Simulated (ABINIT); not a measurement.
# Be2C (Fm-3m): G0W0 in ABINIT against the wavefunction cutoff in GW

Aim: move the wavefunction cutoff in GW of a G0W0 run on Be2C (Fm-3m) over a wide range.

Main program and level: ABINIT 10.8.3; PBE and many-body steps on it, plane waves.

The database entry behind the starting cell differs from later determinations by our own check (0.1 to 0.3 % short, probably kX units), so it need not match the best structure at ambient conditions.

## 1. The structure

Symmetry: Fm-3m, No. 225, cubic system. Conventional cell: a = 4.330 Å, b = 4.330 Å, c = 4.330 Å, α = 90.00°, β = 90.00°, γ = 90.00°. Nearest to Be lie 4 C at 1.87 Å. Nearest to C lie 8 Be at 1.87 Å. Farther neighbours are not listed.

As a file:

```cif
data_structure
_symmetry_space_group_name_H-M 'Fm-3m'
_symmetry_Int_Tables_number 225
_cell_length_a 4.3300
_cell_length_b 4.3300
_cell_length_c 4.3300
_cell_angle_alpha 90.000
_cell_angle_beta 90.000
_cell_angle_gamma 90.000
_cell_volume 81.18
loop_
_atom_site_label
_atom_site_type_symbol
_atom_site_symmetry_multiplicity
_atom_site_Wyckoff_symbol
_atom_site_fract_x
_atom_site_fract_y
_atom_site_fract_z
_atom_site_occupancy
Be1 Be 8 c 0.25000 0.75000 0.75000 1
C1 C 4 a 0.00000 0.00000 0.00000 1
```

The cell and positions come from the Crystallography Open Database and are kept as given unless a step says otherwise.

## 2. Screening, 4×4×4 mesh, 21 bands, screening to 130.6 eV

This step: ABINIT 10.8.3; RPA screening on PBE, plane waves, norm-conserving pseudopotentials.

The RPA dielectric matrix is built and inverted for each q.

The input, run.abi:

```
acell 3*1.0 Angstrom
rprim 
  -0.000000000000 2.165000000000 2.165000000000
  2.165000000000 0.000000000000 2.165000000000
  2.165000000000 2.165000000000 -0.000000000000
ntypat 2
znucl 4 6
natom 3
typat 1 1 2
xred 
  0.250000000000 0.250000000000 0.250000000000
  0.750000000000 0.750000000000 0.750000000000
  0.000000000000 0.000000000000 0.000000000000
pp_dirpath "pseudos"
pseudos "Be.upf, C.upf"
ecut 38
ngkpt 4 4 4
nshiftk 1
shiftk 0 0 0
kptopt 1
chksymbreak 0
istwfk *1
occopt 1
irdwfk 1
optdriver 3
nband 21
ecuteps 4.8
inclvkb 2
awtr 1
symchi 1
ecutwfn 11.4
indata_prefix "in"
outdata_prefix "out"
tmpdata_prefix "tmp"
```

Launch:

```
OMP_NUM_THREADS=1 mpirun -n 4 abinit run.abi > log
```

Log:

```text
.Version 10.8.3 of ABINIT. v10.8.2 released Aug 2026.

 Symmetries : space group Fm -3 m (#225); Bravais cF (face-center cubic)
[... echo of the input left out ...]
== DATASET  1 ==================================================================
-   mpi_nproc: 4, omp_nthreads: 1 (-1 if OMP is not activated)

--- !DatasetInfo
iteration_state: {dtset: 1, }
dimensions: {natom: 3, nkpt: 8, mband: 21, nsppol: 1, nspinor: 1, nspden: 1, mpw: 259, }
cutoff_energies: {ecut:  11.4, pawecutdg:  -1.0, }
electrons: {nelect:   1.20000000E+01, charge:   0.00000000E+00, occopt:   1.00000000E+00, tsmear:   1.00000000E-02, }

 SCREENING: Calculation of the susceptibility and dielectric matrices

 Based on a program developped by R.W. Godby, V. Olevano, G. Onida, and L. Reining.
 Incorporated in ABINIT by V. Olevano, G.-M. Rignanese, and M. Torrent.
.Using double precision arithmetic ; gwpc =  8

[... cell and pseudopotentials left out ...]
--------------------------------------------------------------------------------

 ==== K-mesh for the wavefunctions ====
 Number of points in the irreducible wedge :     8
[... list of points left out ...]
 Together with 48 symmetry operations and time-reversal symmetry
 yields    64 points in the full Brillouin Zone.

 ==== Q-mesh for the screening function ====
 Number of points in the irreducible wedge :     8
[... list of points left out ...]
 Together with 48 symmetry operations and time-reversal symmetry
 yields    64 points in the full Brillouin Zone.

 setmesh: FFT mesh size selected  =    15x   15x   15
          total number of points  =         3375

 vcoul_init : cutoff-mode = AUXILIARY_FUNCTION
 q-points for optical limit:   1
     1)      0.000010    0.000020    0.000030

- screening: taking advantage of time-reversal symmetry
- Maximum band index for partially occupied states nbvw = 6
- Remaining bands to be divided among processors   nbcw = 15
- Number of bands treated by each node ~3

 Number of electrons calculated from density =   11.8043; Expected =   12.0000
 average of density, n =  0.086187
 r_s =    1.4044
 omega_plasma =   28.3188 [eV]

 calculating chi0 at frequencies [eV] :
  1    0.000000E+00    0.000000E+00
  2    0.000000E+00    2.831883E+01

--------------------------------------------------------------------------------
  q-point number  1        q = ( 0.000000, 0.000000, 0.000000) [r.l.u.]
--------------------------------------------------------------------------------
[... chi0 elements left out ...]
 For q-point:  0.000010 0.000020 0.000030
  dielectric constant =   8.2772
  dielectric constant without local fields =   9.0467

  Average fulfillment of the sum rule on Im[epsilon] for q-point    1 :     33.05  [%]
[... wings left out ...]
  q-point number  2        q = ( 0.250000, 0.000000, 0.000000) [r.l.u.]
--------------------------------------------------------------------------------
[... chi0 elements left out ...]
  Average fulfillment of the sum rule on Im[epsilon] for q-point    2 :     63.10  [%]

 [... 6 further q-points ...]
```

The job ended after 1.5 s (4 MPI ranks of Arm Neoverse V2, shared host; peak memory 0.07 GiB).

Numbers from this step:

```yaml
eps_infinity_with_local_fields_on_this_mesh_along_the_program_s_q_direction: 8.277
the_same_without_local_fields: 9.047
plasma_frequency: 28.32 eV
plane_waves_in_the_screening_matrix: 65
```

Local fields lower ε∞ by 9 %. On a Γ-centred mesh this coarse the value itself is usually too large, while a short band sum pulls it down.

## 3. 11.4 Ha

This step: G0W0 on PBE, plane waves, norm-conserving pseudopotentials.

run.abi, as its differences from that of step 2:

```diff
@@ -24,8 +24,17 @@
 irdwfk 1
-optdriver 3
+optdriver 4
 nband 21
+gwcalctyp 0
+ecutsigx 11.4
+symsigma 1
+nkptgw 2
+kptgw 
+  0.0000000000 0.0000000000 0.0000000000
+  0.5000000000 0.5000000000 0.0000000000
+bdgw 
+  4 9
+  5 8
 ecuteps 4.8
-inclvkb 2
-awtr 1
-symchi 1
+irdscr 1
+ppmodel 1
 ecutwfn 11.4
```

Log:

```text
.Version 10.8.3 of ABINIT. v10.8.2 released Aug 2026.

 Symmetries : space group Fm -3 m (#225); Bravais cF (face-center cubic)
[... echo of the input left out ...]
== DATASET  1 ==================================================================
-   mpi_nproc: 4, omp_nthreads: 1 (-1 if OMP is not activated)

--- !DatasetInfo
iteration_state: {dtset: 1, }
dimensions: {natom: 3, nkpt: 8, mband: 21, nsppol: 1, nspinor: 1, nspden: 1, mpw: 259, }
cutoff_energies: {ecut:  11.4, pawecutdg:  -1.0, }
electrons: {nelect:   1.20000000E+01, charge:   0.00000000E+00, occopt:   1.00000000E+00, tsmear:   1.00000000E-02, }

 SIGMA: Calculation of the GW corrections

 Based on a program developped by R.W. Godby, V. Olevano, G. Onida, and L. Reining.
 Incorporated in ABINIT by V. Olevano, G.-M. Rignanese, and M. Torrent.
.Using double precision arithmetic ; gwpc =  8

[... cell and pseudopotentials left out ...]
--------------------------------------------------------------------------------

 ==== K-mesh for the wavefunctions ====
 Number of points in the irreducible wedge :     8
[... list of points left out ...]
 Together with 48 symmetry operations and time-reversal symmetry
 yields    64 points in the full Brillouin Zone.

 ==== Q-mesh for screening function ====
 Number of points in the irreducible wedge :     8
[... list of points left out ...]
 Together with 48 symmetry operations and time-reversal symmetry
 yields    64 points in the full Brillouin Zone.

 vcoul_init : cutoff-mode = AUXILIARY_FUNCTION
 q-points for optical limit:   1
     1)      0.000010    0.000020    0.000030
 setmesh: FFT mesh size selected  =    18x   18x   18
          total number of points  =         5832

 Number of electrons calculated from density =   11.8043; Expected =   12.0000
 average of density, n =  0.086187
 r_s =    1.4044
 omega_plasma =   28.3188 [eV]

 === KS Band Gaps ===
  >>>> For spin  1
   Minimum direct gap =   4.1717 [eV], located at k-point      :   0.0000  0.0000  0.0000
   Fundamental gap    =   1.1744 [eV], Top of valence bands at :   0.0000  0.0000  0.0000
                                       Bottom of conduction at :   0.5000  0.5000  0.0000
 SIGMA fundamental parameters:
 PLASMON POLE MODEL  1
 number of plane-waves for SigmaX                  259
 number of plane-waves for SigmaC and W             65
 number of plane-waves for wavefunctions           259
 number of bands                                    21
 number of independent spin polarizations            1
 number of spinorial components                      1
 number of k-points in IBZ                           8
 number of q-points in IBZ                           8
 number of symmetry operations                      48
 number of k-points in BZ                           64
 number of q-points in BZ                           64
 number of frequencies for dSigma/dE                 9
 frequency step for dSigma/dE [eV]                0.25
 number of omega for Sigma on real axis              0
 max omega for Sigma on real axis  [eV]           0.00
 zcut for avoiding poles [eV]                     0.10

 EPSILON^-1 parameters (SCR file):
 dimension of the eps^-1 matrix on file             65
 dimension of the eps^-1 matrix used                65
 number of plane-waves for wavefunctions           259
 number of bands                                    21
 number of q-points in IBZ                           8
 number of frequencies                               2
 number of real frequencies                          1
 number of imag frequencies                          1

 matrix elements of self-energy operator (all in [eV])

 Perturbative Calculation

--- !SelfEnergy_ee
iteration_state: {dtset: 1, }
kpoint     : [   0.000,    0.000,    0.000, ]
spin       : 1
KS_gap     :    4.172
QP_gap     :    5.174
Delta_QP_KS:    1.003
data: !SigmaeeData |
     Band     E0 <VxcDFT>   SigX SigC(E0)      Z dSigC/dE  Sig(E)    E-E0       E
        4   8.015 -14.998 -17.080   2.571   0.810  -0.235 -14.602   0.396   8.411
        5   8.015 -14.998 -17.080   2.571   0.810  -0.235 -14.602   0.396   8.411
        6   8.015 -14.998 -17.080   2.571   0.810  -0.235 -14.602   0.396   8.411
        7  12.187 -11.991  -6.613  -3.694   0.830  -0.205 -10.593   1.399  13.585
        8  12.187 -11.991  -6.613  -3.694   0.830  -0.205 -10.593   1.399  13.585
        9  12.187 -11.991  -6.613  -3.694   0.830  -0.205 -10.593   1.399  13.585

--- !SelfEnergy_ee
iteration_state: {dtset: 1, }
kpoint     : [   0.500,    0.500,    0.000, ]
spin       : 1
KS_gap     :    5.895
QP_gap     :    6.823
Delta_QP_KS:    0.928
data: !SigmaeeData |
     Band     E0 <VxcDFT>   SigX SigC(E0)      Z dSigC/dE  Sig(E)    E-E0       E
        5   3.294 -13.373 -17.155   3.616   0.793  -0.260 -13.505  -0.132   3.162
        6   3.294 -13.373 -17.155   3.616   0.793  -0.260 -13.505  -0.132   3.162
        7   9.189 -11.124  -6.696  -3.470   0.830  -0.205 -10.329   0.796   9.985
        8  13.803 -11.597  -5.967  -4.072   0.826  -0.211 -10.310   1.286  15.089

== END DATASET(S) ==============================================================
================================================================================

 -outvars: echo values of variables after computation  --------
           etotal      0.0000000000E+00
            nband          21
             nkpt           8
          spgroup         225
 [... the other variables as echoed above ...]

 Calculation completed.
```

Run time: 1.5 s. Hardware: 4 MPI ranks; peak memory 0.07 GiB; 5.6 s of CPU time.

Numbers from this step:

```yaml
g0w0_gap_on_the_points_computed: 1.574 eV
starting_gap_on_the_mesh: 1.174 eV
k_of_the_valence_top: 0, 0, 0
k_of_the_conduction_bottom: 0.5, 0.5, 0
z_at_the_valence_top: 0.81
z_at_the_conduction_bottom: 0.83
least_direct_g0w0_gap_on_the_computed_points: 5.174 eV
```

## 4. Screening, 4×4×4 mesh, 21 bands, screening to 130.6 eV

This step: RPA screening on PBE, plane waves, norm-conserving pseudopotentials.

run.abi, as its differences from that of step 3:

```diff
@@ -24,18 +24,9 @@
 irdwfk 1
-optdriver 4
+optdriver 3
 nband 21
-gwcalctyp 0
-ecutsigx 11.4
-symsigma 1
-nkptgw 2
-kptgw 
-  0.0000000000 0.0000000000 0.0000000000
-  0.5000000000 0.5000000000 0.0000000000
-bdgw 
-  4 9
-  5 8
 ecuteps 4.8
-irdscr 1
-ppmodel 1
-ecutwfn 11.4
+inclvkb 2
+awtr 1
+symchi 1
+ecutwfn 19
 indata_prefix "in"
```

Log:

```text
.Version 10.8.3 of ABINIT. v10.8.2 released Aug 2026.

 Symmetries : space group Fm -3 m (#225); Bravais cF (face-center cubic)
[... echo of the input left out ...]
== DATASET  1 ==================================================================
-   mpi_nproc: 4, omp_nthreads: 1 (-1 if OMP is not activated)

--- !DatasetInfo
iteration_state: {dtset: 1, }
dimensions: {natom: 3, nkpt: 8, mband: 21, nsppol: 1, nspinor: 1, nspden: 1, mpw: 560, }
cutoff_energies: {ecut:  19.0, pawecutdg:  -1.0, }
electrons: {nelect:   1.20000000E+01, charge:   0.00000000E+00, occopt:   1.00000000E+00, tsmear:   1.00000000E-02, }

 SCREENING: Calculation of the susceptibility and dielectric matrices

 Based on a program developped by R.W. Godby, V. Olevano, G. Onida, and L. Reining.
 Incorporated in ABINIT by V. Olevano, G.-M. Rignanese, and M. Torrent.
.Using double precision arithmetic ; gwpc =  8

[... cell and pseudopotentials left out ...]
--------------------------------------------------------------------------------

 ==== K-mesh for the wavefunctions ====
 Number of points in the irreducible wedge :     8
[... list of points left out ...]
 Together with 48 symmetry operations and time-reversal symmetry
 yields    64 points in the full Brillouin Zone.

 ==== Q-mesh for the screening function ====
 Number of points in the irreducible wedge :     8
[... list of points left out ...]
 Together with 48 symmetry operations and time-reversal symmetry
 yields    64 points in the full Brillouin Zone.

 setmesh: FFT mesh size selected  =    18x   18x   18
          total number of points  =         5832

 vcoul_init : cutoff-mode = AUXILIARY_FUNCTION
 q-points for optical limit:   1
     1)      0.000010    0.000020    0.000030

- screening: taking advantage of time-reversal symmetry
- Maximum band index for partially occupied states nbvw = 6
- Remaining bands to be divided among processors   nbcw = 15
- Number of bands treated by each node ~3

 Number of electrons calculated from density =   11.9787; Expected =   12.0000
 average of density, n =  0.087460
 r_s =    1.3976
 omega_plasma =   28.5273 [eV]

 calculating chi0 at frequencies [eV] :
  1    0.000000E+00    0.000000E+00
  2    0.000000E+00    2.852727E+01

--------------------------------------------------------------------------------
  q-point number  1        q = ( 0.000000, 0.000000, 0.000000) [r.l.u.]
--------------------------------------------------------------------------------
[... chi0 elements left out ...]
 For q-point:  0.000010 0.000020 0.000030
  dielectric constant =   8.2454
  dielectric constant without local fields =   9.0161

  Average fulfillment of the sum rule on Im[epsilon] for q-point    1 :     33.16  [%]
[... wings left out ...]
  q-point number  2        q = ( 0.250000, 0.000000, 0.000000) [r.l.u.]
--------------------------------------------------------------------------------
[... chi0 elements left out ...]
  Average fulfillment of the sum rule on Im[epsilon] for q-point    2 :     61.75  [%]

 [... 6 further q-points ...]
```

Wall time 1.8 s (4 MPI ranks); peak memory 0.07 GiB.

Numbers from this step:

| Property | Result |
| --- | --- |
| ε∞ with local fields, on this mesh, along the program's q direction | 8.245 |
| the same without local fields | 9.016 |
| plasma frequency | 28.53 eV |
| plane waves in the screening matrix | 65 |

## 5. 19 Ha

The self-energy is evaluated for the states that the input lists, and the levels follow from it, in one-shot runs by the linearised quasiparticle equation.

This step: G0W0 on PBE, plane waves, norm-conserving pseudopotentials.

run.abi, as its differences from that of step 4:

```diff
@@ -24,8 +24,17 @@
 irdwfk 1
-optdriver 3
+optdriver 4
 nband 21
+gwcalctyp 0
+ecutsigx 19
+symsigma 1
+nkptgw 2
+kptgw 
+  0.0000000000 0.0000000000 0.0000000000
+  0.5000000000 0.5000000000 0.0000000000
+bdgw 
+  4 9
+  5 8
 ecuteps 4.8
-inclvkb 2
-awtr 1
-symchi 1
+irdscr 1
+ppmodel 1
 ecutwfn 19
```

Log:

```text
.Version 10.8.3 of ABINIT. v10.8.2 released Aug 2026.

 Symmetries : space group Fm -3 m (#225); Bravais cF (face-center cubic)
[... echo of the input left out ...]
== DATASET  1 ==================================================================
-   mpi_nproc: 4, omp_nthreads: 1 (-1 if OMP is not activated)

--- !DatasetInfo
iteration_state: {dtset: 1, }
dimensions: {natom: 3, nkpt: 8, mband: 21, nsppol: 1, nspinor: 1, nspden: 1, mpw: 560, }
cutoff_energies: {ecut:  19.0, pawecutdg:  -1.0, }
electrons: {nelect:   1.20000000E+01, charge:   0.00000000E+00, occopt:   1.00000000E+00, tsmear:   1.00000000E-02, }

 SIGMA: Calculation of the GW corrections

 Based on a program developped by R.W. Godby, V. Olevano, G. Onida, and L. Reining.
 Incorporated in ABINIT by V. Olevano, G.-M. Rignanese, and M. Torrent.
.Using double precision arithmetic ; gwpc =  8

[... cell and pseudopotentials left out ...]
--------------------------------------------------------------------------------

 ==== K-mesh for the wavefunctions ====
 Number of points in the irreducible wedge :     8
[... list of points left out ...]
 Together with 48 symmetry operations and time-reversal symmetry
 yields    64 points in the full Brillouin Zone.

 ==== Q-mesh for screening function ====
 Number of points in the irreducible wedge :     8
[... list of points left out ...]
 Together with 48 symmetry operations and time-reversal symmetry
 yields    64 points in the full Brillouin Zone.

 vcoul_init : cutoff-mode = AUXILIARY_FUNCTION
 q-points for optical limit:   1
     1)      0.000010    0.000020    0.000030
 setmesh: FFT mesh size selected  =    24x   24x   24
          total number of points  =        13824

 Number of electrons calculated from density =   11.9787; Expected =   12.0000
[...]
number of omega for Sigma on real axis              0
 max omega for Sigma on real axis  [eV]           0.00
 zcut for avoiding poles [eV]                     0.10

 EPSILON^-1 parameters (SCR file):
 dimension of the eps^-1 matrix on file             65
 dimension of the eps^-1 matrix used                65
 number of plane-waves for wavefunctions           537
 number of bands                                    21
 number of q-points in IBZ                           8
 number of frequencies                               2
 number of real frequencies                          1
 number of imag frequencies                          1

 matrix elements of self-energy operator (all in [eV])

 Perturbative Calculation

--- !SelfEnergy_ee
iteration_state: {dtset: 1, }
kpoint     : [   0.000,    0.000,    0.000, ]
spin       : 1
KS_gap     :    4.172
QP_gap     :    5.156
Delta_QP_KS:    0.984
data: !SigmaeeData |
     Band     E0 <VxcDFT>   SigX SigC(E0)      Z dSigC/dE  Sig(E)    E-E0       E
        4   8.015 -15.035 -17.170   2.562   0.809  -0.237 -14.690   0.345   8.360
        5   8.015 -15.035 -17.170   2.562   0.809  -0.237 -14.690   0.345   8.360
        6   8.015 -15.035 -17.170   2.562   0.809  -0.237 -14.690   0.345   8.360
[...]
--- !SelfEnergy_ee
iteration_state: {dtset: 1, }
kpoint     : [   0.500,    0.500,    0.000, ]
spin       : 1
KS_gap     :    5.895
QP_gap     :    6.842
Delta_QP_KS:    0.947
data: !SigmaeeData |
     Band     E0 <VxcDFT>   SigX SigC(E0)      Z dSigC/dE  Sig(E)    E-E0       E
[...]
7   9.189 -11.115  -6.715  -3.476   0.830  -0.205 -10.348   0.768   9.957
        8  13.803 -12.192  -6.573  -4.124   0.824  -0.213 -10.960   1.232  15.035

== END DATASET(S) ==============================================================
================================================================================

 -outvars: echo values of variables after computation  --------
           etotal      0.0000000000E+00
            nband          21
             nkpt           8
          spgroup         225
 [... the other variables as echoed above ...]

 Calculation completed.
```

Elapsed: 1.6 s, on 4 MPI ranks; peak memory 0.08 GiB; 5.9 s of CPU time.

This step gave:

```yaml
g0w0_gap_on_the_points_computed: 1.597 eV
starting_gap_on_the_mesh: 1.174 eV
k_of_the_valence_top: 0, 0, 0
k_of_the_conduction_bottom: 0.5, 0.5, 0
z_at_the_valence_top: 0.809
z_at_the_conduction_bottom: 0.83
least_direct_g0w0_gap_on_the_computed_points: 5.156 eV
```

The gap on the mesh goes from 1.17 eV to 1.60 eV, a correction of +0.42 eV.

[end of part 1 of 2]

[Paths, hosts, dates, memory and timing lines, banners, echoed tables and standing remarks are left out of the program output.]

[Logs are printed without paths, hosts, clocks, repeated set-up lines and the standing remarks that a program may print on its own settings, such as how far it seeks lower states.]

[Runs of the session that timed out or met a known fault of the program may be left out.]

[Hosts, paths, dates, database ids (printed as entryN), source tags and the programs' standing remarks are cut or masked in the printed files.]

[G0W0 gaps are taken among the corrected bands and points alone; a level outside them can change the order at an edge.]

[Where the unnamed code stands beside ABINIT at settings called matched, ABINIT's density can come from a denser mesh and the files from another edition; pairs whose starting gaps differed by over 0.03 eV were left out, so agreement reads better than it is.]
